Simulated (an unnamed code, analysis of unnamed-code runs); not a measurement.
## V_Se in monolayer InSe: energy, spin and levels

Question: what does V_Se cost in monolayer InSe, which spin state does it take, and where do its states lie against the vacuum level? Model: a cell of 32 host atoms with 1 Se taken out, with vacuum above and below.

Main program and level: unnamed code; plane-wave PAW DFT, PBEsol; supercells relaxed in a periodic cell with vacuum, the primitive cell and the final single points with the Coulomb interaction cut along the normal.

## Step 1: Set-up

The cell holds 31 atoms: 16 In and 15 Se. Cell: a = 16.065 Å, b = 11.784 Å, c = 34.000 Å, α = 90.0°, β = 90.0°, γ = 109.9°. It derives from InSe (InSe monolayer (from C2/m)), repeated 4×2×1. Vacuum lies along c. Nearest the centre at fractional (0.458, 0.333, 0.450): In10 at 2.65 Å, In17 at 2.65 Å, In20 at 2.69 Å, Se11 at 3.99 Å, Se18 at 3.99 Å, Se4 at 4.02 Å, Se19 at 4.02 Å, In21 at 4.69 Å.

Structure file:

```xyz
31
Lattice="16.0648 0.0000 0.0000 -4.0162 11.0781 0.0000 0.0000 0.0000 34.0000" Properties=species:S:1:pos:R:3
In    0.0000   -0.0535   17.3178
In    0.0000    2.6387   16.6822
Se    0.0000    4.4333   18.6854
Se    2.0081    3.6910   15.3146
In   -2.0081    5.4856   17.3178
In   -2.0081    8.1778   16.6822
Se   -2.0081    9.9723   18.6854
Se    0.0000    9.2301   15.3146
In    4.0162   -0.0535   17.3178
In    4.0162    2.6387   16.6822
Se    4.0162    4.4333   18.6854
In    2.0081    5.4856   17.3178
In    2.0081    8.1778   16.6822
Se    2.0081    9.9723   18.6854
Se    4.0162    9.2301   15.3146
In    8.0324   -0.0535   17.3178
In    8.0324    2.6387   16.6822
Se    8.0324    4.4333   18.6854
Se   10.0405    3.6910   15.3146
In    6.0243    5.4856   17.3178
In    6.0243    8.1778   16.6822
Se    6.0243    9.9723   18.6854
Se    8.0324    9.2301   15.3146
In   12.0486   -0.0535   17.3178
In   12.0486    2.6387   16.6822
Se   12.0486    4.4333   18.6854
Se   14.0567    3.6910   15.3146
In   10.0405    5.4856   17.3178
In   10.0405    8.1778   16.6822
Se   10.0405    9.9723   18.6854
Se   12.0486    9.2301   15.3146
```

The cell's shortest repeat is 11.8 Å.

## Step 2: The perfect sheet

One layer is cut from the bulk crystal and relaxed, atoms and in-plane cell, with the Coulomb interaction cut along the normal so that the layer doesn't feel its images.

cell/input.yaml

```yaml
crystal:
  lattice:
    - [4.11, 0.0, 0.0]
    - [-2.055, 5.867903, 0.0]
    - [0.0, 0.0, 27.095735]
  atoms:
    - { symbol: In, position: [0.0, 0.0, 0.5007978] }
    - { symbol: In, position: [0.2333629, 0.4667257, 0.4992022] }
    - { symbol: Se, position: [0.4078914, 0.8157828, 0.5571259] }
    - { symbol: Se, position: [0.8254715, 0.6509429, 0.4428741] }
  periodic: [true, true, false]
basis:
  ecutwfc: 420
  xc_grid: 2
hamiltonian:
  xc: pbesol
  pseudopotentials: { kind: paw, paw: { folder: soft_1 }, xc_functional: pbe }
kpoints:
  mp_grid: { grid: [9, 9, 1] }
scf:
  occupations: { method: fermi_dirac, width: 0.02 }
  max_iter: 80
relax:
  f_tol: 0.005
  max_steps: 60
  cell: {}
output:
  forces: true
checkpoint:
  write: "../cell.run"
  compress: false
  write_wavefunctions: false
  write_every: 100000
```

The run is started by

```bash
dft run input.yaml --threads 32 --pin off --max-ram 84787MiB --backend cuda --events-out ev --progress --plain --runs-dir out --max-vram 78GiB
```

Numbers of over 12 decimals in the logs are rounded to 6 here.

Output:

```text
Warning: crystal.periodic: the lattice vector that does not repeat stood 0.000° off the slab's normal, 27.096 Å along it as the deck builds it. The run solves the slab on a vector along the normal, 29 [...]
crystal.periodic: the lattice vector that does not repeat stood 0.000° off the slab's normal, 27.096 Å along it as the deck builds it. The run solves the slab on a vector along the normal, 29.991 Å lo [...]
Engine: dft, aarch64-unknown-linux-gnu
[...]
Pseudopotential: In, paw, valence charge 13, recommended cutoff 420 eV (normal), soft_1/In.paw
Pseudopotential: Se, paw, valence charge 16, recommended cutoff 420 eV (normal), soft_1/Se.paw
Functional definition: PBEsol
[...]
Crystal: 4 atoms, lattice volume = 723.307 Å³
Basis set: ecut = 420 eV, 14105 PW (Γ), exchange–correlation on 60×90×432 points (8 copies of the dense FFT grid, shifted against one another)
Bands: 35, of which v1, the nominal top of the filled ones, is band 29 counted from 1 (28 counted from 0)
[...]
Space group: C2/m (ITA 12), of the structure as read, at distance tolerance 9.0e-5 Å
k-points: 25 of 81
[...]
basis re-selected at this cell: Δ(F+E_penalty+E_count) = +8.044e-4 eV, ΔP = -0.002 N/m vs the last step (what re-selecting the basis moved, of the pressure what is left beyond the Pulay correction tha [...]
SCF converged after 6 iterations
Free energy (F): -21900.997486 eV
[...]
Fermi energy:    -4.576660 eV
--- Per-component energies (eV) ---
[...]
--- Forces (eV/Å), atoms counted from 1 ---
[...]
--- 2D stress c σ (N/m, compression-positive) ---
[...]
P = ½ c Tr σ = -0.0058 N/m
--- Band table (eV; the first three rows and the last of 25) ---
[...]
--- Relaxed structure (7 steps of the walk, 7 accepted, 1 SCFs on fresh bases) ---
[...]
```

Wall time 6.1 s (1 × NVIDIA GB200 with 32 threads of Arm Neoverse V2, shared host); peak memory 1.3 GiB.

The in-plane vectors went from 4.110 and 6.217 Å, as in the bulk, to 4.016 and 5.892 Å; the layer is 3.37 Å thick between its outer atoms.

## Step 3: Does the sheet stay flat and symmetric?

The defect-free supercell is relaxed from atoms displaced by 0.08 Å at random. A buckling or a charge-density wave of the sheet itself would otherwise be counted to the defect.

pristine.relax/input.yaml

```yaml
crystal:
  lattice:
    - [16.0648288409, 0.0, 0.0]
    - [-4.0162072102, 11.0781370052, 0.0]
    - [0.0, 0.0, 15.0]
  atoms:
    - { symbol: In, position: [-0.0012068595, -0.004827463, 0.5211892289] }
    - { symbol: In, position: [0.0595475845, 0.238190313, 0.4788107711] }
    - { symbol: Se, position: [0.1000456082, 0.4001824078, 0.6123632513] }
    - { symbol: Se, position: [0.2082951168, 0.3331804422, 0.3876367487] }
[... 22 atom lines left out ...]
    - { symbol: Se, position: [0.8500456082, 0.4001824078, 0.6123632513] }
    - { symbol: Se, position: [0.9582951168, 0.3331804422, 0.3876367487] }
    - { symbol: In, position: [0.7487931405, 0.495172537, 0.5211892289] }
    - { symbol: In, position: [0.8095475845, 0.738190313, 0.4788107711] }
    - { symbol: Se, position: [0.8500456082, 0.9001824078, 0.6123632513] }
    - { symbol: Se, position: [0.9582951168, 0.8331804422, 0.3876367487] }
basis:
  ecutwfc: 420
  xc_grid: 2
hamiltonian:
  xc: pbesol
  pseudopotentials: { kind: paw, paw: { folder: soft_1 }, xc_functional: pbe }
kpoints:
  mp_grid: { grid: [2, 3, 1] }
scf:
  occupations: { method: fermi_dirac, width: 0.01 }
  max_iter: 80
output:
  forces: true
relax:
  f_tol: 0.015
  max_steps: 100
  random_displacement: { amplitude: 0.08, seed: 1683 }
```

Output:

```text
[...]
Crystal: 32 atoms, lattice volume = 2669.526 Å³
Basis set: ecut = 420 eV, 52155 PW (Γ), exchange–correlation on 216×160×216 points (8 copies of the dense FFT grid, shifted against one another)
Bands: 279, of which v1, the nominal top of the filled ones, is band 232 counted from 1 (231 counted from 0)
[...]
k-points: 4 of 6 (time reversal used)
[...]
SCF iter   2: F=—  HF=-175207.483073 eV  |F-HF|=—  |Δ(HF+E_count)|=   1.39e-1  Δρ=2.03e-3  dr2=1.05e-1  ethr=1.27e-4  ⟨swp⟩=4.0  Hψ=1285  notcnv=0  defer=149
[...]
SCF iter   7: F=-175207.465203 eV  HF=-175207.465207 eV  |F-HF|=3.83e-6  |Δ(HF+E_count)|=   4.58e-6  Δρ=1.67e-5  dr2=1.12e-5  ethr=2.16e-8  ⟨swp⟩=2.2  Hψ=3190  notcnv=0
SCF 2 converged in 7 iterations: F = -175207.465203 eV  dr2 = 1.12e-5
[...]
SCF 5 converged in 7 iterations: F = -175207.978335 eV  dr2 = 2.84e-8
[...]
relax step   5: F+E_penalty+E_count = -175207.97833461 eV  Δ(F+E_penalty+E_count) = -1.303e-3 eV  max|allowed force component| = 2.923e-3 eV/Å  Δτ_max = 0.0185 Å  (7 SCF iters, accepted)
SCF converged after 7 iterations
[...]
--- Forces (eV/Å), atoms counted from 1 ---
[...]
--- Relaxed structure (5 steps of the walk, 5 accepted, 0 SCFs on fresh bases) ---
[...]
```

It took 5.1 s on 1 × NVIDIA GB200 with 32 threads; peak memory 1.5 GiB; 20 s of CPU time.

At a 2×3×1 Γ-centred mesh the symmetric supercell lies within 1 meV an atom of the primitive cell's dense mesh.

It returns to the energy of the symmetric cell, so the symmetric sheet is kept as the host.

## Step 4: Band edges against the vacuum level

With the interaction cut along the normal, the potential far from the sheet is the zero of energy, so band edges and defect states of different cells share one scale, as long as a cell has no dipole along the normal.

host/input.yaml

```yaml
crystal:
  lattice:
    - [4.0162072102, 0.0, 0.0]
    - [-2.0081036051, 5.5390685026, 0.0]
    - [0.0, 0.0, 34.0]
  atoms:
    - { symbol: In, position: [-0.004827438, -0.009654926, 0.5093481892] }
    - { symbol: In, position: [0.238190338, 0.476380626, 0.4906518108] }
    - { symbol: Se, position: [0.4001824328, 0.8003648155, 0.5495720226] }
    - { symbol: Se, position: [0.8331804672, 0.6663608845, 0.4504279774] }
  periodic: [true, true, false]
basis:
  ecutwfc: 420
  xc_grid: 2
hamiltonian:
  xc: pbesol
  pseudopotentials: { kind: paw, paw: { folder: soft_1 }, xc_functional: pbe }
kpoints:
  mp_grid: { grid: [8, 6, 1] }
  band_path: { path: [VBM, CBM], npoints: 1 }
scf:
  occupations: { method: fixed }
  max_iter: 80
output:
  forces: true
  eigenvalues: true
  write_potential: true
  volumetric_format: npy
```

Output:

```text
Warning: crystal.symmetry: narrowed to the stabiliser of the k-point mesh — unitary ops 4 → 2; excluded 2 operations that carry a point of the 8×6×1 mesh (shift [0, 0, 0]) off the mesh (the run sample [...]
[...]
Crystal: 4 atoms, lattice volume = 756.366 Å³
Basis set: ecut = 420 eV, 14781 PW (Γ), exchange–correlation on 54×80×480 points (8 copies of the dense FFT grid, shifted against one another)
Bands: 35, of which v1, the nominal top of the filled ones, is band 29 counted from 1 (28 counted from 0)
[...]
k-points: 26 of 48
[...]
SCF iter   7: F=—  HF=-21900.997314 eV  |F-HF|=—  |Δ(HF+E_count)|=   1.94e-4  Δρ=1.51e-5  dr2=1.90e-6  ethr=1.77e-8  ⟨swp⟩=3.0  Hψ=1988  notcnv=0  defer=104
SCF iter   8: F=-21900.997314 eV  HF=-21900.997314 eV  |F-HF|=7.55e-8  |Δ(HF+E_count)|=   1.30e-7  Δρ=3.01e-6  dr2=5.80e-8  ethr=1.72e-10  ⟨swp⟩=31.2  Hψ=11758  notcnv=0
SCF 1 converged in 8 iterations: F = -21900.997314 eV  dr2 = 5.80e-8
[...]
WARN: The output density's exchange-correlation potential varies sharply where the density is thin. Do not read a vacuum level from v_tot or v_xc, or from such a field of the output density. On a cell [...]
SCF converged after 8 iterations
Free energy (F): -21900.997314 eV
[...]
Fermi energy:    -5.436354 eV
[...]
--- Forces (eV/Å), atoms counted from 1 ---
[...]
--- Band table (eV; the first three rows and the last of 26) ---
[...]
```

Wall time 3.9 s (1 × NVIDIA GB200 with 32 threads); peak memory 1.4 GiB.

No search for the edges ended, so they are those of this mesh alone, and the true gap can be smaller. The valence top lies 5.44 eV and the conduction bottom 3.72 eV below the vacuum level: a gap of 1.72 eV.

(Part 1 of 2 ends here.)

[Logs are printed without paths, hosts, clocks, repeated set-up lines and the standing remarks that a program may print on its own settings, such as how far it seeks lower states.]

[Hosts, paths, dates, database ids (printed as entryN), source tags and the programs' standing remarks are cut or masked in the printed files.]

[Maps of the electrostatic potential energy from the unnamed code leave out the sawtooth potential of an applied field or a dipole correction, so their vacuum need not be flat.]
